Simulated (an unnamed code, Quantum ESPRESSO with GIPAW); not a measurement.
## RbHO: NMR parameters from first principles

Wanted: NMR shieldings and quadrupolar couplings for each site of RbHO.

Program: Quantum ESPRESSO with GIPAW 8.0dev (patched build). Level of theory: DFT, PBE, plane-wave PAW (pslibrary 1.0.0 recipes), scalar-relativistic, GIPAW; a patched development version of the program. Results are calculated unless marked as measured.

## Step 1: The starting structure

It takes space group P2_1/m (No. 11, monoclinic). Conventional cell: a = 4.172 Å, b = 4.156 Å, c = 5.952 Å, α = 90.00°, β = 104.16°, γ = 90.00°. Nearest to Rb lie 6 O at 2.78 to 3.31 Å and 4 H at 2.78 to 3.17 Å. Nearest to O lie 3 H at 0.97 to 2.76 Å and 6 Rb at 2.78 to 3.31 Å. Nearest to H lie 3 O at 0.97 to 2.76 Å and 2 H at 2.26 Å and 4 Rb at 2.78 to 3.17 Å. Farther neighbours and most contacts between anions are not listed.

The cell is a computed entry of the Materials Project; it need not be the form that is stable at ambient conditions.

This structure had its atoms relaxed beforehand (DFT, PBE, plane-wave PAW (pslibrary 1.0.0 recipes), Quantum ESPRESSO with GIPAW), starting from the database entry, since shieldings follow bond lengths closely.

## Step 2: The SCF step

The shielding is a linear response of the occupied states, which this run provides. It is converged far beyond what an energy needs, since the response uses the wavefunctions themselves. No empty states are asked for: the response is solved without them. The mesh has a spacing of 0.39 Å⁻¹ at most. The PAW files were made with ld1.x from the pslibrary 1.0.0 recipes, with GIPAW reconstruction switched on.

The input, scf.in:

```
&control
  calculation = 'scf'
  prefix = 'x'
  outdir = './tmp/'
  pseudo_dir = './'
/
&system
  ibrav = 0
  nat = 6
  ntyp = 3
  ecutwfc = 55
  ecutrho = 330
  nbnd = 16
/
&electrons
  conv_thr = 1.0d-10
  mixing_beta = 0.7
  electron_maxstep = 100
/
ATOMIC_SPECIES
  Rb 85.468 Rb.pbe-spn-kjpaw_psl.1.0.0-gipaw.UPF
  O 15.999 O.pbe-n-kjpaw_psl.1.0.0-gipaw.UPF
  H 1.008 H.pbe-kjpaw_psl.1.0.0-gipaw.UPF
CELL_PARAMETERS angstrom
  4.17235912 0.00000000 0.00000000
  0.00000000 4.15620205 0.00000000
  -1.45568187 0.00000000 5.77172594
ATOMIC_POSITIONS crystal
  Rb 0.82716813 0.75000000 0.71188583
  Rb 0.17283187 0.25000000 0.28811417
  O 0.67245439 0.75000000 0.23115347
  O 0.32754561 0.25000000 0.76884653
  H 0.52223859 0.75000000 0.07781901
  H 0.47776141 0.25000000 0.92218099
K_POINTS automatic
  4 4 3 0 0 0
```

Launch:

```sh
mpirun -np 2 pw.x -nk 2 -in scf.in > scf.out
```

The log of the run:

```text
using ibrav=0 with symmetry is DISCOURAGED, use correct ibrav instead

     bravais-lattice index     =            0
     lattice parameter (alat)  =       7.8846  a.u.
     unit-cell volume          =     675.4305 (a.u.)^3
     number of atoms/cell      =            6
     number of atomic types    =            3
     number of electrons       =        32.00
     number of Kohn-Sham states=           16
     kinetic-energy cutoff     =      55.0000  Ry
     charge density cutoff     =     330.0000  Ry
     scf convergence threshold =      1.0E-10
     mixing beta               =       0.7000
     number of iterations used =            8  plain     mixing
     Exchange-correlation= SLA-PW-PBX-PBC
                           (   1   4   3   4   0   0   0)
[...]
Rb                9.00    85.46800     Rb( 1.00)
     O                 6.00    15.99900     O ( 1.00)
     H                 1.00     1.00800     H ( 1.00)

      4 Sym. Ops., with inversion, found ( 2 have fractional translation)
[...]
number of k points=    21
[...]
Dense  grid:    68343 G-vectors     FFT dimensions: (  45,  48,  72)

     Smooth grid:    37267 G-vectors     FFT dimensions: (  40,  40,  54)

     Check: negative core charge=   -0.000003

     Initial potential from superposition of free atoms

     starting charge      31.9543, renormalised to      32.0000
     Starting wfcs are   26 randomized atomic wfcs

     Self-consistent Calculation

     iteration #  1     ecut=    55.00 Ry     beta= 0.70
     Davidson diagonalization with overlap
     ethr =  1.00E-02,  avg # of iterations =  2.0

     total energy              =    -564.91621274 Ry
     estimated scf accuracy    <       1.48607214 Ry

     iteration #  2     ecut=    55.00 Ry     beta= 0.70
     Davidson diagonalization with overlap
     ethr =  4.64E-03,  avg # of iterations =  5.0

     total energy              =    -565.29940506 Ry
     estimated scf accuracy    <       2.81075870 Ry

     iteration #  3     ecut=    55.00 Ry     beta= 0.70
     Davidson diagonalization with overlap
     ethr =  4.64E-03,  avg # of iterations =  5.0

     total energy              =    -565.64932753 Ry
     estimated scf accuracy    <       0.09259679 Ry

[...]
total energy              =    -565.76648394 Ry
[...]
iteration # 42     ecut=    55.00 Ry     beta= 0.70
     Davidson diagonalization with overlap
     ethr =  5.39E-13,  avg # of iterations =  1.0

     total energy              =    -565.76648394 Ry
     estimated scf accuracy    <          1.3E-10 Ry

     iteration # 43     ecut=    55.00 Ry     beta= 0.70
     Davidson diagonalization with overlap
     ethr =  4.13E-13,  avg # of iterations =  2.6

     End of self-consistent calculation
     [one-electron energies left out]

!    total energy              =    -565.76648394 Ry
     total all-electron energy =    -12228.547540 Ry
     estimated scf accuracy    <          1.2E-11 Ry

     The total energy is the sum of the following terms:
     one-electron contribution =     -47.30817477 Ry
     hartree contribution      =      39.42668648 Ry
     xc contribution           =     -55.25055048 Ry
     ewald contribution        =    -119.35813673 Ry
     one-center paw contrib.   =    -383.27630844 Ry

     convergence has been achieved in  43 iterations
[...]
JOB DONE.
```

It converged in 43 cycles to an estimated accuracy of 1e-11 Ry, on 21 irreducible k-points.

## Step 3: Shieldings

A uniform field breaks periodicity, so gipaw.x applies it as a wave of small q and takes the limit. It solves for the first-order states, builds the induced current and gets the field at each nucleus by Biot–Savart; the PAW spheres add what the smooth waves miss near the nuclei. pawproj makes the reconstruction use the PAW data sets' own projectors.

The input, nmr.in:

```
&inputgipaw
  job = 'nmr'
  prefix = 'x'
  tmp_dir = './tmp/'
  restart_mode = 'from_scratch'
  verbosity = 'low'
  q_gipaw = 0.01
  spline_ps = .true.
  conv_threshold = 1.0d-14
  use_nmr_macroscopic_shape = .true.
  pawproj(1) = .true.
  pawproj(2) = .true.
  pawproj(3) = .true.
/
```

Launch:

```sh
mpirun -np 2 gipaw.x -in nmr.in > nmr.out
```

The log of the run:

```text
[banner, memory and clock lines left out]
[a note of our patched build left out]

     Parallelizing q-star over 1 images

     IMPORTANT: XC functional enforced from input :
     Exchange-correlation= PBE
                           (   1   4   3   4   0   0   0)
     Any further DFT definition will be discarded
     Please, verify this is what you really want

     Check: negative core charge=   -0.000003
[...]
projs nearly linearly dependent: l=0  n1,n2= 1, 2  s=  0.99581283
[...]
projs nearly linearly dependent: l=0  n1,n2= 1, 2  s=  0.99968852
[...]
alpha_pv=     50.0893 eV

     spline_ps is .false., expect some extrapolation errors

     q-space interpolation up to    66.00 Rydberg

     GIPAW job: nmr
     NMR macroscopic correction: yes
             0.6667          0.0000          0.0000
             0.0000          0.6667          0.0000
             0.0000          0.0000          0.6667
[...]
Computing the magnetic susceptibility     isolve=0    ethr=  0.1000E-13
     Starting from scratch
     k-point #    1 of    21      pool #  1
[...]
End of magnetic susceptibility calculation

     f-sum rule (1st term):
           -33.3257          0.0000         -0.0237
             0.0000        -33.3179          0.0000
            -0.0235          0.0000        -33.3667

     f-sum rule (2nd term):
            -0.4130          0.0000          0.0246
             0.0000         -0.4243          0.0000
             0.0246          0.0000         -0.3693

     f-sum rule (should be   -33.7326):
           -33.7387          0.0000          0.0009
             0.0000        -33.7422          0.0000
             0.0011          0.0000        -33.7360

[... susceptibilities left out ...]
     Contributions to the NMR chemical shifts: -------------------------------

     Macroscopic shape contribution in ppm:                    8.29
             8.3316         -0.0000         -0.0836
            -0.0000          8.3171         -0.0000
            -0.0722         -0.0000          8.2067

     Core contribution in ppm:

     Atom  1  Rb  pos: (  0.578800  0.747096  0.984769)  core sigma:        3328.08
     Atom  2  Rb  pos: (  0.072313  0.249032  0.398555)  core sigma:        3328.08
     Atom  3  O   pos: (  0.591808  0.747096  0.319760)  core sigma:         271.07
     Atom  4  O   pos: (  0.059305  0.249032  1.063564)  core sigma:         271.07
     Atom  5  H   pos: (  0.495089  0.747096  0.107649)  core sigma:           0.00
     Atom  6  H   pos: (  0.156024  0.249032  1.275675)  core sigma:           0.00

     Bare contribution in ppm:

     Atom  1  Rb  pos: (  0.578800  0.747096  0.984769)  bare sigma:         102.62
[...]
Atom  2  Rb  pos: (  0.072313  0.249032  0.398555)  bare sigma:         102.62
[...]
Atom  3  O   pos: (  0.591808  0.747096  0.319760)  bare sigma:          42.22
[...]
Atom  4  O   pos: (  0.059305  0.249032  1.063564)  bare sigma:          42.22
[...]
Atom  5  H   pos: (  0.495089  0.747096  0.107649)  bare sigma:          23.45
[...]
Atom  6  H   pos: (  0.156024  0.249032  1.275675)  bare sigma:          23.45
[...]
Diamagnetic contribution in ppm:

     Atom  1  Rb  pos: (  0.578800  0.747096  0.984769)  dia sigma:         -15.97
[...]
Atom  2  Rb  pos: (  0.072313  0.249032  0.398555)  dia sigma:         -15.97
[...]
Atom  3  O   pos: (  0.591808  0.747096  0.319760)  dia sigma:          17.24
[...]
Atom  4  O   pos: (  0.059305  0.249032  1.063564)  dia sigma:          17.24
[...]
Atom  5  H   pos: (  0.495089  0.747096  0.107649)  dia sigma:           1.10
[...]
Atom  6  H   pos: (  0.156024  0.249032  1.275675)  dia sigma:           1.10
[...]
Paramagnetic contribution in ppm:

     Atom  1  Rb  pos: (  0.578800  0.747096  0.984769)  para sigma:       -1127.11
[...]
Atom  2  Rb  pos: (  0.072313  0.249032  0.398555)  para sigma:       -1127.11
[...]
Atom  3  O   pos: (  0.591808  0.747096  0.319760)  para sigma:          42.15
[...]
Atom  4  O   pos: (  0.059305  0.249032  1.063564)  para sigma:          42.15
[...]
Atom  5  H   pos: (  0.495089  0.747096  0.107649)  para sigma:           0.00
[...]
Atom  6  H   pos: (  0.156024  0.249032  1.275675)  para sigma:           0.00
[...]
Paramagnetic US occ-occ contribution in ppm:

     Atom  1  Rb  pos: (  0.578800  0.747096  0.984769)  para_oo sigma:          -1.96
[...]
Atom  2  Rb  pos: (  0.072313  0.249032  0.398555)  para_oo sigma:          -1.96
[...]
Atom  3  O   pos: (  0.591808  0.747096  0.319760)  para_oo sigma:          -0.02
[...]
Atom  4  O   pos: (  0.059305  0.249032  1.063564)  para_oo sigma:          -0.02
[...]
Atom  5  H   pos: (  0.495089  0.747096  0.107649)  para_oo sigma:           0.00
[...]
Atom  6  H   pos: (  0.156024  0.249032  1.275675)  para_oo sigma:           0.00
[...]
Paramagnetic US L_R Q_R contribution in ppm:

     Atom  1  Rb  pos: (  0.578800  0.747096  0.984769)  para_lq sigma:         715.88
[...]
Atom  2  Rb  pos: (  0.072313  0.249032  0.398555)  para_lq sigma:         715.88
[...]
Atom  3  O   pos: (  0.591808  0.747096  0.319760)  para_lq sigma:        -216.30
[...]
Atom  4  O   pos: (  0.059305  0.249032  1.063564)  para_lq sigma:        -216.30
[...]
Atom  5  H   pos: (  0.495089  0.747096  0.107649)  para_lq sigma:           0.00
[...]
Atom  6  H   pos: (  0.156024  0.249032  1.275675)  para_lq sigma:           0.00
[...]
Total NMR chemical shifts in ppm: ---------------------------------------
     (adopting the Simpson convention for anisotropy and asymmetry)-----------

     Atom  1  Rb  pos: (  0.578800  0.747096  0.984769)  Total sigma:        3009.82
          3033.6849         -0.0000         -1.1159
            -0.0000       3011.1286         -0.0000
             1.7934         -0.0000       2984.6379

     Rb      1    anisotropy:    -37.77    eta:    0.8958
[...]
Atom  2  Rb  pos: (  0.072313  0.249032  0.398555)  Total sigma:        3009.82
[... its tensor is left out ...]
     Atom  3  O   pos: (  0.591808  0.747096  0.319760)  Total sigma:         164.65
           169.2908         -0.0000        -11.0267
            -0.0000        190.1806          0.0000
           -14.2951         -0.0000        134.4855

     O       3    anisotropy:    -51.43    eta:    0.4892
[...]
Atom  4  O   pos: (  0.059305  0.249032  1.063564)  Total sigma:         164.65
[... its tensor is left out ...]
     Atom  5  H   pos: (  0.495089  0.747096  0.107649)  Total sigma:          32.84
            30.5017         -0.0000          3.0036
            -0.0000         29.9238         -0.0000
             2.8774         -0.0000         38.0875

     H       5    anisotropy:      9.38    eta:    0.0685
[...]
Atom  6  H   pos: (  0.156024  0.249032  1.275675)  Total sigma:          32.84
[... its tensor is left out ...]
```

The f-sum rule is met to 0.0096 of 33.7 (0.03 %). Converged shieldings require that this miss be small, but a small miss does not prove them.

From the symmetric part of each tensor, with principal values σ11 ≤ σ22 ≤ σ33: σ_iso is their mean, the span is σ33 − σ11 and the skew 3(σ_iso − σ22)/span. (gipaw.x prints an anisotropy in another convention.)

| site | atom no. | atoms in cell | σ_iso (ppm) | span (ppm) | skew |
| --- | --- | --- | --- | --- | --- |
| Rb | 1 | 2 | 3002 | 49 | -0.08 |
| O | 3 | 2 | 156.4 | 59.7 | -0.44 |
| H | 5 | 2 | 24.55 | 9.79 | 0.90 |

The printed totals hold a macroscopic shape term of 8.3 ppm, which is taken off the shieldings here and below (some reference lines add a sphere's term back, as they say). It is the term of a spherical sample, from the valence susceptibility, a rough estimate, since the susceptibility converges slowly and lacks part of the PAW terms. Differences within the crystal don't depend on it, but shieldings of different compounds can't be compared to better than a few ppm without it.

In this run the largest span is that of O (site symmetry m), with principal values 122.2, 165.0 and 181.9 ppm. On O the least shielded direction lies 7° off its short bond to H. On H the most shielded direction lies 5° off its short bond to O.

## Step 4: Electric field gradients

2H, 17O and 87Rb have a quadrupole moment, which couples to the field gradient and broadens the lines. The gradient is a property of the ground-state density and needs no response; it is taken from a second code that counts the whole PAW charge. C_Q = eQV_zz/h, with Q = 0.00285783 barn for 2H, -0.02558 barn for 17O, 0.1335 barn for 87Rb.

This step: DFT, PBE, plane-wave PAW, default files (PAW set soft_2), scalar-relativistic, field gradients (unnamed code), on the same atoms.

The input, input.yaml:

```yaml
crystal:
  lattice:
    - [4.1723591175, 0.0, 0.0]
    - [0.0, 4.15620205, 0.0]
    - [-1.4556818735, 0.0, 5.7717259413]
  atoms:
    - { symbol: Rb, position: [0.8271681313, 0.75, 0.7118858315] }
    - { symbol: Rb, position: [0.1728318687, 0.25, 0.2881141685] }
    - { symbol: O, position: [0.6724543929, 0.75, 0.2311534725] }
    - { symbol: O, position: [0.3275456071, 0.25, 0.7688465275] }
    - { symbol: H, position: [0.5222385934, 0.75, 0.0778190064] }
    - { symbol: H, position: [0.4777614066, 0.25, 0.9221809936] }
kpoints:
  mp_grid: { grid: [4, 4, 3] }
scf:
  occupations: { method: fixed }
hamiltonian:
  xc: pbe
output:
  forces: false
  stress: false
  efg:
    quadrupole_moments_barn: { Rb: 0.1335, O: -0.02558, H: 0.00285783 }
  write_density: true
  write_potential: true
  elf: true
  volumetric_format: npy
```

Launch:

```sh
dft run input.yaml --threads 2 --pin off --max-ram 4096MiB --backend cpu --events-out ev --progress --plain --runs-dir out
```

The log of the run:

```text
[... set-up, SCF cycles and energies left out ...]
--- PAW observables at the nuclei: V_zz in 10²¹ V/m², potentials from the cell's mean, atoms counted from 1 ---
  atom   1  Rb V_zz =    +3.346223   η = 0.2943   by run symmetry: allowed   C_q = +10.8017 MHz
  atom   2  Rb V_zz =    +3.346223   η = 0.2943   by run symmetry: allowed   C_q = +10.8017 MHz
  atom   3  O  V_zz =   +14.224280   η = 0.0070   by run symmetry: allowed   C_q = -8.7980 MHz
  atom   4  O  V_zz =   +14.224280   η = 0.0070   by run symmetry: allowed   C_q = -8.7980 MHz
  atom   5  H  V_zz =    +4.456477   η = 0.0189   by run symmetry: allowed   C_q = +0.3080 MHz
  atom   6  H  V_zz =    +4.456477   η = 0.0189   by run symmetry: allowed   C_q = +0.3080 MHz
--- Band table (eV; the first three rows and the last of 21) ---
  k-point 0: bands = ["-21.6665", "-21.5327", "-13.5031", "-13.2898", "-6.3198", "-5.7884", "-5.7270", "-5.5405", "-5.4650", "-5.4316", "-0.7297", "-0.3970", "3.0358", "3.0588", "3.2416", "3.3307", "6.6936", "8.6837", "10.5008", "10.9455", "10.9683", "11.5214"]
  k-point 1: bands = ["-21.6420", "-21.5563", "-13.5430", "-13.2771", "-6.0524", "-5.7602", "-5.7257", "-5.5926", "-5.4983", "-5.4676", "-1.0123", "-0.4484", "2.9620", "3.0332", "3.1479", "3.3767", "7.6552", "8.9057", "9.5257", "10.0846", "11.4073", "11.7623"]
  k-point 2: bands = ["-21.6357", "-21.5407", "-13.4893", "-13.3402", "-6.2162", "-5.8348", "-5.6632", "-5.6083", "-5.5410", "-5.4832", "-0.6870", "-0.4792", "2.7712", "2.8616", "2.9606", "3.0756", "7.7255", "9.3949", "9.9890", "10.7208", "11.5051", "12.2554"]
  k-point 20: bands = ["-21.5580", "-21.5580", "-13.4044", "-13.4044", "-6.1359", "-6.1359", "-5.8063", "-5.8063", "-5.6657", "-5.6657", "-0.7047", "-0.7047", "2.9845", "2.9845", "3.0921", "3.0921", "9.1596", "9.1596", "10.6478", "10.6478", "11.7856", "11.7856"]

[the lines on potentials at the nuclei are left out]
```

Wall time 1.7 s (2 threads); peak memory 0.37 GiB; 3 s of CPU time.

(Continued in part 2 of 2.)

[Banner, clock, file and message-heading lines were taken out of the pw.x and gipaw.x logs.]

[Logs are printed without paths, hosts, clocks, repeated set-up lines and the standing remarks that a program may print on its own settings, such as how far it seeks lower states.]

[Hosts, paths, dates, database ids (printed as entryN), source tags and the programs' standing remarks are cut or masked in the printed files.]

[Where no reference line passes its bar on scatter, no shift is given, so a measured shift of this compound may stand uncompared.]
